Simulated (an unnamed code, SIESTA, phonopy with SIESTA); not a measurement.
The system is PbF2 (Fluorocronite), space group Fm-3m.

```xyz
3
Lattice="-3.0004 0.0000 3.0004 0.0000 3.0004 3.0004 -3.0004 3.0004 0.0000" Properties=species:S:1:pos:R:3 pbc="T T T"
Pb    0.0000    0.0000    0.0000
F    -4.5005    4.5005    4.5005
F    -1.5002    1.5002    1.5002
```

Computed with the unnamed code: DFT PBE, scalar-relativistic, plane waves, PAW. Settings: cutoff 420 eV, 6×6×6 k-mesh, fixed occupations.

Transverse modes.

The database entry behind the starting cell differs from later determinations by our own check (0.1 to 0.3 % short, probably kX units), so it need not match the best structure at ambient conditions.

Question: Give the infrared spectrum at this level of theory.

3 atoms give 6 optical modes at Γ; symmetry groups them and decides which can show, and 1 distinct line is stronger than 1 % of the strongest. The crystal has an inversion centre, so only odd (u) modes absorb infrared light. The strongest infrared line lies at 94 cm⁻¹ (T1u).

Transverse modes. Infrared lines, with heights relative to the strongest:

| position (cm⁻¹) | label | IR intensity ((D/Å)²/amu), degenerate modes summed, relative |
| --- | --- | --- |
| 94 | T1u | 100 |
| 236 | T2g | 0.0 |

Cost of the run (unnamed code, DFPT phonons, PBE, PbF2, 3 atoms, k-mesh 6×6×6, cutoff 420 eV): 23 s of wall time on 2 threads of Arm Neoverse N1, shared host.

[Host names and launcher messages were left out of these logs when they were recorded.]

[Logs are printed without paths, hosts, clocks, repeated set-up lines and the standing remarks that a program may print on its own settings, such as how far it seeks lower states.]

[Hosts, paths, dates, database ids (printed as entryN), source tags and the programs' standing remarks are cut or masked in the printed files.]
